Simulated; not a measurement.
# H_i (bond centre, by C) (0) in a 54-atom cell of SiC (F-43m)

Wanted: the geometry of H_i (bond centre, by C) at charge 0 in SiC (F-43m), and the states that it brings. We take a cell of 54 host atoms with 1 H put in.

Program: an electronic-structure code. Level of theory: plane-wave PAW DFT, r2SCAN; relaxation and single points of a defect supercell. Results are calculated unless marked as measured.

This is a report of a sequence of runs, with most program output left out.

## 1. The structure

The cell holds 55 atoms: 27 Si, 27 C and 1 H. Its edges and angles: a = 9.242 Å, b = 9.242 Å, c = 9.242 Å, α = 60.0°, β = 60.0°, γ = 60.0°. It derives from SiC (space group F-43m). Nearest the centre at fractional (0.375, 0.375, 0.542): H55 at 0.00 Å, Si29 at 0.94 Å, C28 at 0.94 Å, C30 at 2.37 Å, C24 at 2.37 Å, C12 at 2.37 Å, Si33 at 2.37 Å, Si45 at 2.37 Å.

Known beforehand: the electronic dielectric constant, 7.01, and the static one, 10.34, computed on the host (DFPT, PBEsol, on the LDA cell), and a cell off the functional's own equilibrium shifts the ionic part.

The cell's shortest repeat is 9.2 Å.

The total moment is held at 1 μB.

## 2. Relaxing the atoms, r2SCAN

Each atom starts 0.05 Å or so off its site in a random direction: a symmetric start keeps its symmetry, and would miss off-centre moves and Jahn–Teller distortions. Forces are taken on a 2×2×2 shifted mesh. The electron count is odd, so at least one spin is unpaired; this run locks the moment at 1 μB.

The input, q0_M1.relax/input.yaml:

```yaml
crystal:
  lattice:
    - [0.0, 6.53484224, 6.53484224]
    - [6.53484224, 0.0, 6.53484224]
    - [6.53484224, 6.53484224, 0.0]
  atoms:
    - { symbol: Si, position: [0.0, 0.0, 0.0] }
    - { symbol: C, position: [0.08333333, 0.08333333, 0.08333333] }
    - { symbol: Si, position: [0.0, 0.0, 0.33333333] }
    - { symbol: C, position: [0.08333333, 0.08333333, 0.41666667] }
    - { symbol: Si, position: [0.0, 0.0, 0.66666667] }
    - { symbol: C, position: [0.08333333, 0.08333333, 0.75] }
    - { symbol: Si, position: [0.0, 0.33333333, 0.0] }
    - { symbol: C, position: [0.08333333, 0.41666667, 0.08333333] }
    - { symbol: Si, position: [0.0, 0.33333333, 0.33333333] }
    - { symbol: C, position: [0.08333333, 0.41666667, 0.41666667] }
    - { symbol: Si, position: [0.0, 0.33333333, 0.66666667] }
    - { symbol: C, position: [0.08333333, 0.41666667, 0.75] }
    - { symbol: Si, position: [0.0, 0.66666667, 0.0] }
    - { symbol: C, position: [0.08333333, 0.75, 0.08333333] }
    - { symbol: Si, position: [0.0, 0.66666667, 0.33333333] }
    - { symbol: C, position: [0.08333333, 0.75, 0.41666667] }
    - { symbol: Si, position: [0.0, 0.66666667, 0.66666667] }
    - { symbol: C, position: [0.08333333, 0.75, 0.75] }
    - { symbol: Si, position: [0.33333333, 0.0, 0.0] }
    - { symbol: C, position: [0.41666667, 0.08333333, 0.08333333] }
    - { symbol: Si, position: [0.33333333, 0.0, 0.33333333] }
    - { symbol: C, position: [0.41666667, 0.08333333, 0.41666667] }
    - { symbol: Si, position: [0.33333333, 0.0, 0.66666667] }
    - { symbol: C, position: [0.41666667, 0.08333333, 0.75] }
    - { symbol: Si, position: [0.33333333, 0.33333333, 0.0] }
    - { symbol: C, position: [0.41666667, 0.41666667, 0.08333333] }
    - { symbol: Si, position: [0.33333333, 0.33333333, 0.33333333] }
    - { symbol: C, position: [0.41666667, 0.41666667, 0.41666667] }
    - { symbol: Si, position: [0.33333333, 0.33333333, 0.66666667] }
    - { symbol: C, position: [0.41666667, 0.41666667, 0.75] }
    - { symbol: Si, position: [0.33333333, 0.66666667, 0.0] }
    - { symbol: C, position: [0.41666667, 0.75, 0.08333333] }
    - { symbol: Si, position: [0.33333333, 0.66666667, 0.33333333] }
    - { symbol: C, position: [0.41666667, 0.75, 0.41666667] }
    - { symbol: Si, position: [0.33333333, 0.66666667, 0.66666667] }
    - { symbol: C, position: [0.41666667, 0.75, 0.75] }
    - { symbol: Si, position: [0.66666667, 0.0, 0.0] }
    - { symbol: C, position: [0.75, 0.08333333, 0.08333333] }
    - { symbol: Si, position: [0.66666667, 0.0, 0.33333333] }
    - { symbol: C, position: [0.75, 0.08333333, 0.41666667] }
    - { symbol: Si, position: [0.66666667, 0.0, 0.66666667] }
    - { symbol: C, position: [0.75, 0.08333333, 0.75] }
    - { symbol: Si, position: [0.66666667, 0.33333333, 0.0] }
    - { symbol: C, position: [0.75, 0.41666667, 0.08333333] }
    - { symbol: Si, position: [0.66666667, 0.33333333, 0.33333333] }
    - { symbol: C, position: [0.75, 0.41666667, 0.41666667] }
    - { symbol: Si, position: [0.66666667, 0.33333333, 0.66666667] }
    - { symbol: C, position: [0.75, 0.41666667, 0.75] }
    - { symbol: Si, position: [0.66666667, 0.66666667, 0.0] }
    - { symbol: C, position: [0.75, 0.75, 0.08333333] }
    - { symbol: Si, position: [0.66666667, 0.66666667, 0.33333333] }
    - { symbol: C, position: [0.75, 0.75, 0.41666667] }
    - { symbol: Si, position: [0.66666667, 0.66666667, 0.66666667] }
    - { symbol: C, position: [0.75, 0.75, 0.75] }
    - { symbol: H, position: [0.375, 0.375, 0.541667] }
  host:
    repeats: [3, 3, 3]
    atoms:
      - { symbol: Si, position: [0.0, 0.0, 0.0] }
      - { symbol: C, position: [0.25, 0.25, 0.25] }
basis:
  ecutwfc: 500
  xc_grid: 2
hamiltonian:
  xc: r2scan
kpoints:
  mp_grid: { grid: [2, 2, 2], shift: [0.5, 0.5, 0.5] }
magnetization:
  spin_polarized: true
  initial_magnetization: 1
  spin_locking: { lock_magnetization: hard }
scf:
  occupations: { method: fixed }
  max_iter: 60
output:
  forces: true
  charged_corrections:
    epsilon: 7.01
    static_epsilon: 10.34
    defect_position: [0.375, 0.375, 0.541667]
relax:
  f_tol: 0.02
  max_steps: 80
  random_displacement: { amplitude: 0.05, seed: 2477 }
checkpoint:
  write: "../q0_M1.relax.run"
  compress: false
  write_wavefunctions: true
  write_every: 100000
```

Run with:

```bash
> dft run input.yaml --threads 4 --pin off --max-ram 7536MiB --backend cpu --events-out ev --progress --plain --runs-dir out
```

The job ended after 8.6 min (4 threads of Arm Neoverse V1, shared host; peak memory 3.3 GiB).

The steps of the relaxation:

| step | energy less that of the first step (eV) | largest force component (eV/Å) |
| --- | --- | --- |
| 1 | 0.0000 | 25.2255 |
| 2 | -6.5452 | 10.7858 |
| 3 | -8.0034 | 7.3583 |
| 4 | -9.8960 | 2.5013 |
| 5 | -10.3373 | 1.0846 |
| 6 | -10.4070 | 0.1571 |
| 7 | -10.4131 | 0.0366 |
| 8 | -10.4134 | 0.0095 |

The atoms that moved most (Å, from the sites as typed, ahead of the random displacement, the mean shift of all atoms taken out):

| atom | dx | dy | dz | length |
| --- | --- | --- | --- | --- |
| Si29 | 0.357 | 0.342 | -0.341 | 0.601 |
| C28 | -0.157 | -0.146 | 0.146 | 0.260 |
| H55 | -0.211 | -0.016 | 0.004 | 0.211 |
| Si27 | -0.051 | -0.053 | 0.008 | 0.074 |
| Si45 | -0.050 | -0.008 | 0.051 | 0.072 |
| C12 | 0.035 | -0.028 | -0.027 | 0.052 |
| C30 | 0.033 | 0.028 | 0.029 | 0.052 |
| C24 | -0.016 | 0.033 | -0.032 | 0.049 |

The largest force component ends at 0.0095 eV/Å, within the tolerance of 0.02 eV/Å. The energy fell by 10.41 eV, counted from the randomly displaced start.

Neighbours of H55 at the end:

| atom | distance (Å) |
| --- | --- |
| C28 | 1.081 |
| Si29 | 1.686 |
| Si27 | 2.292 |
| Si45 | 2.303 |
| C24 | 2.396 |
| Si33 | 2.462 |
| C12 | 2.572 |
| C30 | 2.582 |

Among the bonds that opened: Si29–C28 1.89 to 2.75 Å.

## 3. Levels and charges at this geometry

This run also reports how far each state near the gap is spread, and the spin density at the nuclei.

The input, q0_M1.point/input.yaml:

```yaml
crystal:
  checkpoint: "../q0_M1.relax.run"
  host: checkpoint
basis:
  ecutwfc: 500
  xc_grid: 2
hamiltonian:
  xc: r2scan
kpoints:
  mp_grid: { grid: [2, 2, 2], shift: [0.5, 0.5, 0.5] }
magnetization:
  spin_polarized: true
  initial_magnetization: 1
  spin_locking: { lock_magnetization: hard }
scf:
  occupations: { method: fixed }
  max_iter: 60
output:
  forces: true
  eigenvalues: true
  charged_corrections:
    epsilon: 7.01
    static_epsilon: 10.34
    defect_position: [0.375, 0.375, 0.541667]
  eigenstates: { localisation: true }
  populations: true
  efg: {}
checkpoint:
  read: "../q0_M1.relax.run"
  write: "../q0_M1.point.run"
  compress: false
  write_wavefunctions: false
  write_every: 100000
```

Elapsed: 54 s, on 4 threads; peak memory 2.7 GiB.

From eigenstates.tsv, first k-point; energies on the run's zero. The participation number counts the atoms that a state is spread over, of 55; bands count from 0.

| spin | band | energy (eV) | occupation | participation | largest share on | share |
| --- | --- | --- | --- | --- | --- | --- |
| down | 102 | 8.560 | 1.00 | 36.6 | C22 | 0.05 |
| down | 103 | 8.604 | 1.00 | 41.4 | C14 | 0.04 |
| down | 104 | 8.719 | 1.00 | 42.7 | C32 | 0.04 |
| down | 105 | 8.736 | 1.00 | 41.9 | C44 | 0.04 |
| down | 106 | 9.233 | 1.00 | 39.7 | C38 | 0.04 |
| down | 107 | 9.249 | 1.00 | 40.5 | C14 | 0.04 |
| down | 108 | 11.677 | 0.00 | 20.1 | Si29 | 0.18 |
| down | 109 | 12.286 | 0.00 | 49.9 | Si49 | 0.03 |
| down | 110 | 12.341 | 0.00 | 49.5 | Si3 | 0.03 |
| down | 111 | 12.680 | 0.00 | 46.3 | Si29 | 0.04 |
| down | 112 | 13.016 | 0.00 | 52.3 | Si35 | 0.03 |
| up | 103 | 8.586 | 1.00 | 41.1 | C52 | 0.04 |
| up | 104 | 8.706 | 1.00 | 42.7 | C32 | 0.04 |
| up | 105 | 8.721 | 1.00 | 42.2 | C44 | 0.04 |
| up | 106 | 9.219 | 1.00 | 39.4 | C52 | 0.04 |
| up | 107 | 9.236 | 1.00 | 40.3 | C14 | 0.04 |
| up | 108 | 10.780 | 1.00 | 12.9 | Si29 | 0.24 |
| up | 109 | 12.235 | 0.00 | 49.9 | Si49 | 0.03 |
| up | 110 | 12.291 | 0.00 | 49.5 | Si3 | 0.03 |
| up | 111 | 12.576 | 0.00 | 47.0 | Si5 | 0.04 |
| up | 112 | 12.957 | 0.00 | 52.2 | Si35 | 0.03 |
| up | 113 | 13.063 | 0.00 | 49.3 | Si47 | 0.03 |

Under r2SCAN at the first k-point of a 2×2×2 shifted mesh, the highest filled state is spin up, spread over 13 of 55 atoms, and the lowest empty one, 0.90 eV above it, is spin down, spread over 20 of 55 atoms.

Löwdin populations of the atoms near the centre, and their excess over far atoms of the same element, which can also hold differences between inequivalent host sites (the log counts sites from 0):

| atom | distance from the centre (Å) | electrons | excess |
| --- | --- | --- | --- |
| H55 | 0.22 | 0.880 | - |
| C28 | 1.21 | 4.900 | -0.124 |
| Si29 | 1.54 | 3.001 | 0.101 |
| C12 | 2.42 | 5.027 | 0.003 |
| Si33 | 2.42 | 2.884 | -0.016 |
| C30 | 2.42 | 5.027 | 0.003 |
| C24 | 2.42 | 5.022 | -0.003 |
| Si27 | 2.45 | 2.877 | -0.023 |

The largest moments in the atoms' spheres: Si29 0.05, C26 0.01, C30 0.01, C12 0.01, C44 0.01, C32 0.01 μB.

Isotropic hyperfine couplings from the contact spin densities (Fermi contact term with core polarisation, no dipolar part), the largest:

| atom | isotope | distance from the centre (Å) | contact spin density (e/Å³) | A (MHz) |
| --- | --- | --- | --- | --- |
| Si29 | 29Si | 1.54 | 0.962 | -126.7 |
| C28 | 13C | 1.21 | 0.224 | 37.4 |
| C44 | 13C | 3.93 | 0.186 | 31.0 |
| C32 | 13C | 3.91 | 0.185 | 30.8 |
| C26 | 13C | 3.93 | 0.175 | 29.1 |
| C12 | 13C | 2.42 | 0.155 | 25.8 |
| C30 | 13C | 2.42 | 0.148 | 24.7 |
| C24 | 13C | 2.42 | 0.143 | 23.8 |
| C8 | 13C | 4.47 | 0.121 | 20.2 |
| C18 | 13C | 3.89 | 0.117 | 19.5 |

## 4. A variation

The first relaxation is repeated from another random start, with a change in its input.

The input, q0_M1.try0/input.yaml:

```yaml
crystal:
  lattice:
    - [0.0, 6.53484224, 6.53484224]
    - [6.53484224, 0.0, 6.53484224]
    - [6.53484224, 6.53484224, 0.0]
  atoms:
    - { symbol: Si, position: [0.0, 0.0, 0.0] }
    - { symbol: C, position: [0.08333333, 0.08333333, 0.08333333] }
[... 9 atom lines left out ...]
    - { symbol: C, position: [0.08333333, 0.41666667, 0.75] }
[... 11 atom lines left out ...]
    - { symbol: C, position: [0.41666667, 0.08333333, 0.75] }
[... 2 atom lines left out ...]
    - { symbol: Si, position: [0.33333333, 0.33333333, 0.33333333] }
    - { symbol: C, position: [0.41666667, 0.41666667, 0.41666667] }
    - { symbol: Si, position: [0.33333333, 0.33333333, 0.66666667] }
    - { symbol: C, position: [0.41666667, 0.41666667, 0.75] }
[... 2 atom lines left out ...]
    - { symbol: Si, position: [0.33333333, 0.66666667, 0.33333333] }
    - { symbol: C, position: [0.41666667, 0.75, 0.41666667] }
    - { symbol: Si, position: [0.33333333, 0.66666667, 0.66666667] }
[... 9 atom lines left out ...]
    - { symbol: Si, position: [0.66666667, 0.33333333, 0.33333333] }
[... 1 atom line left out ...]
    - { symbol: Si, position: [0.66666667, 0.33333333, 0.66666667] }
[... 7 atom lines left out ...]
    - { symbol: H, position: [0.375, 0.375, 0.541667] }
  host:
    repeats: [3, 3, 3]
    atoms:
      - { symbol: Si, position: [0.0, 0.0, 0.0] }
      - { symbol: C, position: [0.25, 0.25, 0.25] }
basis:
  ecutwfc: 500
  xc_grid: 2
hamiltonian:
  xc: r2scan
kpoints:
  mp_grid: { grid: [2, 2, 2], shift: [0.5, 0.5, 0.5] }
magnetization:
  spin_polarized: true
  initial_magnetization: 1
  spin_locking: { lock_magnetization: hard }
scf:
  occupations: { method: fixed }
  max_iter: 60
output:
  forces: true
  charged_corrections:
    epsilon: 7.01
    static_epsilon: 10.34
    defect_position: [0.375, 0.375, 0.541667]
relax:
  f_tol: 0.05
  max_steps: 40
  random_displacement: { amplitude: 0.05, seed: 2576 }
```

The job ended after 7.2 min (4 threads; peak memory 2.8 GiB).

What was changed: loose forces. The energy stays within 0.1 meV, so this change doesn't matter here.

From the caveats of place-levels on the r2SCAN run of this state at a 2×2×2 shifted mesh, each cut to its opening words:

- charge 0 (1 μB): flagged: stability check not made

## 5. Results

* charge: 0
* total moment: 1.00 μB, locked in the input
* energy gained in the first finished relaxation of this state as set up: 10.41 eV, from the start as set up
* largest displacement from the places given at the start: 0.60 Å
* neighbours of H55: C 1.08, Si 1.69, Si 2.29, Si 2.30, C 2.40, Si 2.46 Å
* highest filled state at the first k-point: spin up, spread over 13 of 55 atoms
* lowest empty state at the first k-point: 0.90 eV above it, spin down, spread over 20 of 55 atoms

What this shows: At charge 0 the cell relaxes by 10.41 eV from its start (a figure that depends in part on that start) in its first finished relaxation; after the last one (r2SCAN) atoms stand up to 0.60 Å from the places given at the start; at the first k-point the highest filled state is spread over 13 of 55 atoms and the lowest empty one lies 0.90 eV above it. place-levels (r2SCAN) holds charge 0 at 1 μB, and puts (+1/0) at 1.87 eV and (0/−1) at 2.00 eV (with band filling) above the valence top, with a gap of 1.71 eV. The energy fell by 10.413 eV from the randomly displaced start; against the sites as typed, Si29 ends farthest off, by 0.60 Å, once the mean shift is taken out. Under r2SCAN the spin or a carrier reads as spread out; as far as it is, those hyperfine couplings shrink as the cell grows and aren't those of a centre alone. Keep in mind: r2SCAN makes the gap too small and tends to spread out bound carriers.

[Logs are printed without paths, hosts, clocks, repeated set-up lines and the standing remarks that a program may print on its own settings, such as how far it seeks lower states.]

[Hosts, paths, dates, database ids (printed as entryN), source tags and the programs' standing remarks are cut or masked in the printed files.]

[A defect's name tells the site on which it was built; relaxed atoms can leave that site.]

[For some hosts the program warned that the k-mesh of the response run may be too coarse for force constants and the static dielectric constant; such warnings are not shown here.]
